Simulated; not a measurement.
## Te2Pd (P-3m1): electron–phonon coupling and resistivity

Question: is the lattice of Te2Pd (P-3m1) stable, and if so, what are its coupling constant and resistivity?

Program: an electronic-structure code. Level of theory: DFT PBEsol, scalar-relativistic, plane waves, PAW. Results are calculated unless marked as measured.

**What experiment says.**

For PdTe2 (modified Bridgman single crystal, RRR about 75), “Heat capacity evidence for conventional superconductivity in the Type-II Dirac semi-metal PdTe2” (2018, arxiv:1801.03288) gives, by electrical transport: in-plane resistivity at 300 K (in ab-plane, zero field) 70 μΩ cm.

For PdTe2 (pristine single crystal), “Anomalous charge transport of superconducting CuxPdTe2 under high pressure” (2021, arxiv:2106.05613) gives, by relaxation calorimetry: Sommerfeld coefficient γ (electronic specific heat coefficient from linear fit of Cp/T vs T^2) 5.46 ± 0.07 mJ/(mol K²).

## 1. Starting point

The structure is trigonal, space group P-3m1 (No. 164). Conventional cell: a = 4.037 Å, b = 4.037 Å, c = 5.126 Å, α = 90.00°, β = 90.00°, γ = 120.00°. Nearest to Te lie 3 Pd at 2.66 Å. Pd has 6 Te at 2.66 Å nearest. Farther neighbours and most contacts between anions are not listed.

## 2. Rough relaxation

Large forces or a large pressure at the start call for a first relaxation with loose thresholds.

The input, input.yaml:

```yaml
crystal:
  lattice:
    - [4.0365, 0.0, 0.0]
    - [-2.01825, 3.4957115424, 0.0]
    - [0.0, 0.0, 5.1262]
  atoms:
    - { symbol: Te, position: [0.3333333333, 0.6666666667, 0.25] }
    - { symbol: Te, position: [0.6666666667, 0.3333333333, 0.75] }
    - { symbol: Pd, position: [0.0, 0.0, 0.0] }
kpoints:
  mp_grid: { grid: [6, 6, 4] }
hamiltonian:
  xc: pbesol
scf:
  occupations: { method: gaussian, width: 0.1 }
output:
  forces: true
  stress: true
  eigenvalues: true
relax:
  adjacent_minimum: "off"
  f_tol: 0.05
  max_steps: 80
  cell: { stress_tol: 0.5 }
```

The run is started by

```
dft run input.yaml --threads 8 --pin off --max-ram 16384MiB --backend cpu --events-out ev --progress --plain --runs-dir out
```

Numbers of over 12 decimals in the logs are rounded to 6 here.

What it wrote:

```text
The last accepted step is kept in <dir> (removed where the run ends without a failure and the disk answers)
Engine: dft, aarch64-unknown-linux-gnu
Pseudopotentials: kind: paw
Pseudopotential: Te, paw, valence charge 16, recommended cutoff 420 eV (normal), Te.paw
Pseudopotential: Pd, paw, valence charge 18, recommended cutoff 420 eV (normal), Pd.paw
Functional definition: PBEsol
  exchange = pbesol_x
  correlation = pbesol_c
Crystal: 3 atoms, lattice volume = 72.333 Å³
Basis set: ecut = 420 eV, 1409 PW (Γ), exchange–correlation on 54×54×72 points (8 copies of the dense FFT grid, shifted against one another)
Bands: 30, of which v1, the nominal top of the filled ones, is band 25 counted from 1 (24 counted from 0)
Symmetry: 12 space group operations
Space group: P-3m1 (ITA 164), of the structure as read, at distance tolerance 4.2e-5 Å
k-points: 24 of 144
Non-local potential: Te, projectors of the file, l = 0: 2, l = 1: 2, l = 2: 2, l = 3: 2
Non-local potential: Pd, projectors of the file, l = 0: 2, l = 1: 2, l = 2: 2, l = 3: 1
PAW form: soft (Blöchl's): semilocal exchange-correlation on the pseudo side does not see the compensation charge
PAW frozen core: Te, regenerated for the run's functional, and the local potential with it (the file was generated under x = pbe(κ = 0.804, μ = 0.219515), c = pbe(β = 0.066725))
PAW frozen core: Pd, regenerated for the run's functional, and the local potential with it (the file was generated under x = pbe(κ = 0.804, μ = 0.219515), c = pbe(β = 0.066725))
PAW one-centre angular grid: Te, 590 points (default); XC on 64 Gauss nodes
PAW one-centre angular grid: Pd, 590 points (default); XC on 64 Gauss nodes
Initial density: superposition of atomic densities (neutral atoms: chi_scale 0, normalization atom), corrected by the library's trained network
Initial wavefunctions: pseudopotential atomic-orbital guess
Functional: x = pbesol(κ = 0.804, μ = 0.123457), c = pbesol(β = 0.046)
SCF iter   1: F=—  HF=-20710.725304 eV  |F-HF|=—  |Δ(HF+E_count)|=         —  Δρ=7.24e-3  dr2=4.78e-2  ethr=1.77e-3  ⟨swp⟩=6.3  Hψ=3114  notcnv=0
preconditioner: auto → LDOS  [metal: Δε(μ)=0.092 eV  Ē_g=8.957 eV  σ=0.100 eV  W_gap=0.48  n_scr=22 (ndim 8)  ℏωp=20.5 eV  f_vac=0.014  D(μ)=1.97/eV (n_scr^D=20)  β→1.0]
SCF iter   2: F=—  HF=-20710.720182 eV  |F-HF|=—  |Δ(HF+E_count)|=   5.12e-3  Δρ=3.29e-3  dr2=6.19e-3  ethr=9.56e-5  ⟨swp⟩=2.0  Hψ=1555  notcnv=0  defer=8
SCF iter   3: F=—  HF=-20710.717906 eV  |F-HF|=—  |Δ(HF+E_count)|=   2.28e-3  Δρ=1.17e-3  dr2=1.03e-3  ethr=1.24e-5  ⟨swp⟩=2.0  Hψ=1306  notcnv=0  defer=8
SCF iter   4: F=—  HF=-20710.717727 eV  |F-HF|=—  |Δ(HF+E_count)|=   1.79e-4  Δρ=3.25e-4  dr2=1.15e-4  ethr=2.06e-6  ⟨swp⟩=2.0  Hψ=1201  notcnv=0  defer=8
SCF iter   5: F=—  HF=-20710.717705 eV  |F-HF|=—  |Δ(HF+E_count)|=   2.25e-5  Δρ=6.04e-5  dr2=2.50e-6  ethr=2.30e-7  ⟨swp⟩=2.1  Hψ=1185  notcnv=0  defer=8
SCF iter   6: F=—  HF=-20710.717704 eV  |F-HF|=—  |Δ(HF+E_count)|=   4.58e-7  Δρ=1.24e-5  dr2=9.14e-8  ethr=2.00e-10  ⟨swp⟩=7.2  Hψ=3716  notcnv=0
SCF iter   7: F=-20710.717704 eV  HF=-20710.717704 eV  |F-HF|=2.61e-9  |Δ(HF+E_count)|=   2.16e-8  Δρ=2.99e-6  dr2=6.81e-9  ethr=1.83e-10  ⟨swp⟩=2.8  Hψ=2688  notcnv=0
SCF 1 converged in 7 iterations: F = -20710.717704 eV  dr2 = 6.81e-9
  greatest PAW one-centre occupation: 0.999 electrons in one spin orbital (limit 2), on the Pd atom at site 2 (counted from 0), in its partial waves of l = 0
relax step   1: F+E_penalty+E_count = -20710.71770420 eV  Δ(F+E_penalty+E_count) = +0.000e0 eV  max|allowed force component| = 7.258e-1 eV/Å  Δτ_max = 0.0000 Å  P = +2.354 GPa  Ω = 72.333 Å³  (7 SCF iters, dr2 threshold 1.00e-7 eV, accepted)
Crystal: 3 atoms, lattice volume = 71.508 Å³
Basis set: ecut = 420 eV, 1397 PW (Γ), exchange–correlation on 54×54×72 points (8 copies of the dense FFT grid, shifted against one another)
Initial density: handed on by an earlier stage of this run
Initial wavefunctions: those handed on with the density
iter 1 solved again at ethr=1.40e-4 eV; its pass at ethr=3.10e-3 eV (dr2=7.02e-2 eV) is discarded
SCF iter   1: F=—  HF=-20710.691745 eV  |F-HF|=—  |Δ(HF+E_count)|=         —  Δρ=1.07e-2  dr2=7.21e-2  ethr=1.40e-4  ⟨swp⟩=1.0  Hψ=3780  notcnv=0
preconditioner: auto → Kerker (q_TF=auto, 2.570 Å⁻¹)  [metal: Δε(μ)=0.053 eV  Ē_g=8.750 eV  σ=0.100 eV  W_gap=0.28  n_scr=22 (ndim 8)  ℏωp=20.6 eV  f_vac=0.002  D(μ)=1.99/eV (n_scr^D=20)]
SCF iter   2: F=—  HF=-20710.684018 eV  |F-HF|=—  |Δ(HF+E_count)|=   7.73e-3  Δρ=5.00e-3  dr2=1.39e-2  ethr=1.40e-4  ⟨swp⟩=1.0  Hψ=720  notcnv=0
SCF iter   3: F=—  HF=-20710.683191 eV  |F-HF|=—  |Δ(HF+E_count)|=   8.27e-4  Δρ=1.12e-3  dr2=8.02e-4  ethr=2.79e-5  ⟨swp⟩=2.0  Hψ=764  notcnv=0
SCF iter   4: F=—  HF=-20710.683201 eV  |F-HF|=—  |Δ(HF+E_count)|=   9.88e-6  Δρ=2.24e-4  dr2=6.37e-5  ethr=1.60e-6  ⟨swp⟩=2.0  Hψ=935  notcnv=0
SCF iter   5: F=—  HF=-20710.683210 eV  |F-HF|=—  |Δ(HF+E_count)|=   8.52e-6  Δρ=7.27e-5  dr2=6.61e-6  ethr=1.27e-7  ⟨swp⟩=2.4  Hψ=924  notcnv=0
SCF iter   6: F=—  HF=-20710.683210 eV  |F-HF|=—  |Δ(HF+E_count)|=   5.30e-7  Δρ=2.11e-5  dr2=5.15e-7  ethr=1.32e-8  ⟨swp⟩=2.1  Hψ=935  notcnv=0
SCF iter   7: F=-20710.683210 eV  HF=-20710.683210 eV  |F-HF|=4.36e-8  |Δ(HF+E_count)|=   4.16e-8  Δρ=6.52e-6  dr2=6.39e-8  ethr=6.00e-10  ⟨swp⟩=6.3  Hψ=2929  notcnv=0
SCF 2 converged in 7 iterations: F = -20710.683210 eV  dr2 = 6.39e-8
relax step   2: F+E_penalty+E_count = -20710.68321016 eV  Δ(F+E_penalty+E_count) = +3.449e-2 eV  max|allowed force component| = 7.361e-1 eV/Å  Δτ_max = 0.1948 Å  P = -2.112 GPa  Ω = 71.508 Å³  energy of the carried Pulay correction = +2.015e-4 eV  (7 SCF iters, dr2 threshold 3.00e-7 eV, rejected (line search))
Crystal: 3 atoms, lattice volume = 72.021 Å³
iter 1 solved again at ethr=4.59e-5 eV; its pass at ethr=3.10e-3 eV (dr2=2.30e-2 eV) is discarded
SCF iter   1: F=—  HF=-20710.769656 eV  |F-HF|=—  |Δ(HF+E_count)|=         —  Δρ=6.29e-3  dr2=2.55e-2  ethr=4.59e-5  ⟨swp⟩=1.3  Hψ=3389  notcnv=0
preconditioner: auto → Kerker (q_TF=auto, 2.567 Å⁻¹)  [metal: Δε(μ)=0.033 eV  Ē_g=8.828 eV  σ=0.100 eV  W_gap=0.18  n_scr=22 (ndim 8)  ℏωp=20.5 eV  f_vac=0.007  D(μ)=1.86/eV (n_scr^D=8)]
SCF iter   2: F=—  HF=-20710.766498 eV  |F-HF|=—  |Δ(HF+E_count)|=   3.16e-3  Δρ=2.83e-3  dr2=4.76e-3  ethr=4.59e-5  ⟨swp⟩=1.2  Hψ=727  notcnv=0
SCF iter   3: F=—  HF=-20710.766056 eV  |F-HF|=—  |Δ(HF+E_count)|=   4.42e-4  Δρ=6.22e-4  dr2=2.17e-4  ethr=9.52e-6  ⟨swp⟩=2.0  Hψ=808  notcnv=0
SCF iter   4: F=—  HF=-20710.766060 eV  |F-HF|=—  |Δ(HF+E_count)|=   3.43e-6  Δρ=1.02e-4  dr2=1.10e-5  ethr=4.34e-7  ⟨swp⟩=2.0  Hψ=953  notcnv=0
SCF iter   5: F=—  HF=-20710.766076 eV  |F-HF|=—  |Δ(HF+E_count)|=   1.60e-5  Δρ=3.04e-5  dr2=1.13e-6  ethr=2.20e-8  ⟨swp⟩=2.5  Hψ=1088  notcnv=0
SCF iter   6: F=—  HF=-20710.766072 eV  |F-HF|=—  |Δ(HF+E_count)|=   3.60e-6  Δρ=9.81e-6  dr2=1.35e-7  ethr=2.27e-9  ⟨swp⟩=2.2  Hψ=1181  notcnv=0
SCF iter   7: F=—  HF=-20710.766072 eV  |F-HF|=—  |Δ(HF+E_count)|=   2.10e-9  Δρ=3.68e-6  dr2=2.16e-8  ethr=2.69e-10  ⟨swp⟩=2.0  Hψ=1186  notcnv=0
SCF iter   8: F=-20710.766072 eV  HF=-20710.766072 eV  |F-HF|=5.89e-10  |Δ(HF+E_count)|=   3.03e-9  Δρ=1.06e-6  dr2=1.67e-9  ethr=6.00e-12  ⟨swp⟩=3.1  Hψ=2892  notcnv=0
SCF 3 converged in 8 iterations: F = -20710.766072 eV  dr2 = 1.67e-9
relax step   3: F+E_penalty+E_count = -20710.76607200 eV  Δ(F+E_penalty+E_count) = -4.837e-2 eV  max|allowed force component| = 1.519e-1 eV/Å  Δτ_max = 0.0958 Å  P = -0.591 GPa  Ω = 72.021 Å³  energy of the carried Pulay correction = +7.601e-5 eV  (8 SCF iters, accepted)
[...]
relax step   4: F+E_penalty+E_count = -20710.76940807 eV  Δ(F+E_penalty+E_count) = -3.336e-3 eV  max|allowed force component| = 3.437e-2 eV/Å  Δτ_max = 0.0142 Å  P = -0.023 GPa  Ω = 71.856 Å³  energy of the carried Pulay correction = +1.162e-4 eV  (6 SCF iters, dr2 threshold 3.00e-7 eV, accepted)
Initial wavefunctions: pseudopotential atomic-orbital guess (no wavefunctions were taken with the density)
iter 1 solved again at ethr=3.80e-8 eV; its pass at ethr=3.10e-3 eV (dr2=1.90e-5 eV) is discarded
SCF iter   1: F=—  HF=-20710.769288 eV  |F-HF|=—  |Δ(HF+E_count)|=         —  Δρ=1.16e-5  dr2=2.42e-8  ethr=3.80e-8  ⟨swp⟩=4.2  Hψ=5222  notcnv=0
preconditioner: auto → Kerker (q_TF=auto, 2.568 Å⁻¹)  [metal: Δε(μ)=0.063 eV  Ē_g=8.879 eV  σ=0.100 eV  W_gap=0.34  n_scr=22 (ndim 8)  ℏωp=20.5 eV  f_vac=0.006  D(μ)=1.58/eV (n_scr^D=8)]
SCF iter   2: F=—  HF=-20710.769295 eV  |F-HF|=—  |Δ(HF+E_count)|=   7.35e-6  Δρ=5.87e-6  dr2=8.38e-9  ethr=4.84e-11  ⟨swp⟩=2.1  Hψ=1321  notcnv=0
iter 3 did not close the SCF: its close was put off for the readings that it lacked (scf_convergence_deferred on its scf_iter line)
SCF iter   3: F=-20710.769295 eV  HF=-20710.769295 eV  |F-HF|=4.29e-10  |Δ(HF+E_count)|=   3.30e-9  Δρ=1.46e-6  dr2=2.02e-9  ethr=1.68e-11  ⟨swp⟩=2.2  Hψ=1298  notcnv=0
iter 4 did not close the SCF: its close was put off for the readings that it lacked (scf_convergence_deferred on its scf_iter line)
SCF iter   4: F=-20710.769295 eV  HF=-20710.769295 eV  |F-HF|=6.55e-11  |Δ(HF+E_count)|=  6.18e-11  Δρ=4.58e-7  dr2=3.09e-10  ethr=4.03e-12  ⟨swp⟩=2.0  Hψ=900  notcnv=0
iter 5 did not close the SCF: its close was put off for the readings that it lacked (scf_convergence_deferred on its scf_iter line)
SCF iter   5: F=-20710.769295 eV  HF=-20710.769295 eV  |F-HF|=0.00e0  |Δ(HF+E_count)|=  7.28e-12  Δρ=1.54e-7  dr2=2.86e-11  ethr=1.00e-12  ⟨swp⟩=1.7  Hψ=779  notcnv=0
SCF iter   6: F=-20710.769295 eV  HF=-20710.769295 eV  |F-HF|=7.28e-12  |Δ(HF+E_count)|=  3.64e-12  Δρ=4.93e-8  dr2=2.45e-12  ethr=1.00e-12  ⟨swp⟩=2.5  Hψ=1942  notcnv=0
SCF 5 converged in 6 iterations: F = -20710.769295 eV  dr2 = 2.45e-12
relax step   5: F+E_penalty+E_count = -20710.76929495 eV  Δ(F+E_penalty+E_count) = +1.131e-4 eV  max|allowed force component| = 3.439e-2 eV/Å  Δτ_max = 0.0000 Å  P = -0.023 GPa  Ω = 71.856 Å³  stress off target by 8.19e-2 GPa  SCF on the basis re-selected at this cell (its energy is not comparable with the rows above)  (6 SCF iters)
basis re-selected at this cell: Δ(F+E_penalty+E_count) = +1.131e-4 eV, ΔP = +0.001 GPa vs the last step (what re-selecting the basis moved, of the pressure what is left beyond the Pulay correction that the steps carried, after the strain that the cell walked since its last selection, with what the two solves' SCF thresholds leave and, on support functions, any second-order correction that the steps lacked; it is no m [...]
SCF converged after 6 iterations
Free energy (F): -20710.769295 eV
Harris-Foulkes:  -20710.769295 eV  (|F-HF|=7.28e-12)
Internal energy: -20710.761380 eV  (E = F + TS)
E sigma→0 (E₀):  -20710.765337 eV
Entropy (-TS):   -0.007915 eV (-2.638 meV/atom)
Fermi energy:    13.080513 eV
--- Per-component energies (eV) ---
  E_band       = -677.261891
  E_kinetic    = 877.191277
  E_local      = -4678.743944  (includes V_loc(G=0)·N_el)
  E_nonlocal   = -396.987607
  E_hartree    = 2516.657623
  E_xc         = -415.897137
  E_vxc        = -421.503596  (∫ρ·V_xc dr)
  E_paw        = -12854.544196  (= ΣΔE_a)
  E_vpaw       = -1090.533055  (= ΣTr[D̂ρ^β])
  E_aug_tail   = -0.000181  (compensation charges beyond the density's cutoff)
  E_ewald      = -5759.489368
  E_core_change = 1.052154  (= ΣΔE_core)
  E_smearing   = -0.007915  (= −TS)
  E_closure    = 0.000000  (closes the sum)
  Σ components = -20710.769295   (vs F -20710.769295, Δ=0.00e0)
--- Forces (eV/Å), atoms counted from 1 ---
  atom   1  Te     0.00000000     0.00000000    -0.03438777
  atom   2  Te    -0.00000000    -0.00000000     0.03438777
  atom   3  Pd    -0.00000000     0.00000000     0.00000000
  max |Σ_I F_I| component: 9.47e-30 eV/Å
--- Stress (GPa, compression-positive) ---
        0.006847      -0.000000      -0.000000
       -0.000000       0.006847       0.000000
       -0.000000       0.000000      -0.081860
  P = ⅓ Tr σ = -0.0227 GPa (-0.227 kbar)
--- Band table (eV; the first three rows and the last of 24) ---
  k-point 0: bands = [... 21 lower, 10.6883, 12.9605, 12.9605, 13.6717, 13.6717, 14.9663, 15.9759, 18.1838, ... 1 higher]
  k-point 1: bands = [... 21 lower, 10.7725, 12.4027, 12.4027, 13.6750, 14.4017, 14.4017, 16.5407, 18.9347, ... 1 higher]
  k-point 2: bands = [... 21 lower, 11.1104, 12.0687, 12.0687, 12.1677, 14.9774, 14.9774, 17.6734, 18.4962, ... 1 higher]
  k-point 23: bands = [... 21 lower, 9.3740, 9.8442, 10.4424, 10.4424, 15.6403, 15.6403, 20.2586, 20.2884, ... 1 higher]
--- Relaxed structure (4 steps of the walk, 3 accepted, 1 SCFs on fresh bases) ---
  F+E_penalty+E_count = -20710.76929495 eV   max|allowed force component| = 3.439e-2 eV/Å   (the final SCF, on the basis selected at the relaxed cell)
  cell:  # Å, volume = 71.8560 Å³
    - [4.038672, 0.0, -2.128137027367537e-18]
    - [-2.019336, 3.497593, 1.0640685136837669e-18]
    - [-2.7026523051291577e-18, 0, 5.086926]
  atoms:
    - { symbol: Te, position: [0.333333, 0.666667, 0.265923] }
    - { symbol: Te, position: [0.666667, 0.333333, 0.734077] }
    - { symbol: Pd, position: [0, 0, -2.256022623615683e-19] }
```

Run time: 3 s. Hardware: 8 threads of Arm Neoverse V1, shared host; peak memory 0.45 GiB; 18 s of CPU time.

The steps of the relaxation:

```csv
step,energy less that of the first step (eV),largest force component (eV/Å),pressure (GPa),volume (Å³)
1,0.0000,0.7258,2.35,72.33
2,0.0345,0.7361,-2.11,71.51
3,-0.0484,0.1519,-0.59,72.02
4,-0.0517,0.0344,-0.02,71.86
5*,-0.0516,0.0344,-0.02,71.86
```

Relaxation steps marked * repeat the geometry before them on a plane-wave basis chosen anew for their cell, so energy and pressure can jump there. Relaxation step 2 was tried and not accepted.

Forces are held to the 12 operations that the run works with; a distortion that breaks them can't arise in this run.

```csv
"conventional cell, symmetrised",before,after,change
a (Å),4.037,4.039,+0.1 %
b (Å),4.037,4.039,+0.1 %
c (Å),5.126,5.087,-0.8 %
volume (Å³/atom),24.11,23.95,-0.7 %
```

The atoms that moved most (Å, as changes of fractional coordinates times the final cell):

```csv
atom,dx,dy,dz,length
Te1,0.000,0.000,0.081,0.081
Te2,0.000,0.000,-0.081,0.081
```

Final coordinates:

```
Te Pd
1.0
     4.03867    0.00000    0.00000
    -2.01934    3.49759    0.00000
     0.00000    0.00000    5.08693
Te Pd
2 1
Direct
  0.33333 0.66667 0.26592
  0.66667 0.33333 0.73408
  0.00000 0.00000 0.00000
```

This step gave:

```
pressure          : -0.02272 GPa
volume per atom   : 23.95 Å³
metallic on mesh  : yes
gap on the k-mesh : 0 eV
```

The largest force is now 0.034 eV/Å and the largest stress component 0.082 GPa.

(Continued in part 2 of 4.)

[Logs are printed without paths, hosts, clocks, repeated set-up lines and the standing remarks that a program may print on its own settings, such as how far it seeks lower states.]

[Hosts, paths, dates, database ids (printed as entryN), source tags and the programs' standing remarks are cut or masked in the printed files.]
